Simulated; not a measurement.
## BP (F-43m): ε∞ across the axis, mean against strain, fitted and tested on a withheld row

System: BP (F-43m), 1 B and 1 P in the cell. From the study “BP (F-43m): modes against uniaxial strain along [001]”.

Method: DFT PBE, scalar-relativistic, plane waves, PAW; PAW set soft_1. Settings shared by all rows: cutoff 420 eV. Only the zone centre was solved, so an instability at another wavevector cannot show here.

Stress is positive in compression; energies are extrapolated to zero smearing, and E0 is that at rest; the edges not held and the atoms are relaxed in each cell.

The table, with one value held back:

| strain (%) | ε∞ across the axis, mean |
| --- | --- |
| -4 | 9.4464 |
| -3 | 9.3621 |
| -2 | 9.2863 |
| -1 | ? |
| 0 | 9.1575 |
| 1 | 9.1035 |
| 2 | 9.0555 |
| 3 | 9.0135 |
| 4 | 8.9769 |

Q: Choose a law, fit it, and give the withheld ε∞ across the axis, mean (strain = -1 %).

**Law.** No simple law fixes how ε∞ follows the strain; it is smooth while the state stays the same, so a cubic is fitted. In symbols, ε∞ = c0 + c1 x + c2 x² + c3 x³, x in %.

**Fit.** Least squares on 8 rows gives c0 = 9.15743, c1 = -0.057345, c2 = 0.0033848 and c3 = -8.3941e-5.

| strain (%) | computed | fit | computed − fit |
| --- | --- | --- | --- |
| -4 | 9.4464 | 9.44634 | 0.00006 |
| -3 | 9.3621 | 9.36219 | -0.00009 |
| -2 | 9.2863 | 9.28633 | -0.00003 |
| 0 | 9.1575 | 9.15743 | 0.00007 |
| 1 | 9.1035 | 9.10339 | 0.00011 |
| 2 | 9.0555 | 9.05561 | -0.00011 |
| 3 | 9.0135 | 9.01359 | -0.00009 |
| 4 | 8.9769 | 8.97683 | 0.00007 |

At zero strain ε∞ changes by -0.626 % for each percent of strain.

**Prediction.** At strain = -1 % the law predicts 9.21824. The computed value is 9.2183, within one unit of its last digit of the prediction. The row lies between fitted rows, so this is an interpolation. The miss is of the size of the rounding of the printed values.

Measured cost of this study's runs, whether or not they are used above (PBE, BP, 2 atoms, cutoff 420 eV), all on 4 threads of Arm Neoverse V2, shared host:

| run | k-mesh | runs | wall time |
| --- | --- | --- | --- |
| cell relaxation | 10×10×10 | 1 | 1.4 s |
| cell relaxation | 12×12×12 | 9 | 1.1 to 3.7 s each |
| DFPT phonons | 12×12×12 | 9 | 9 to 28 s each |

[Hosts, paths, dates, database ids (printed as entryN), source tags and the programs' standing remarks are cut or masked in the printed files.]
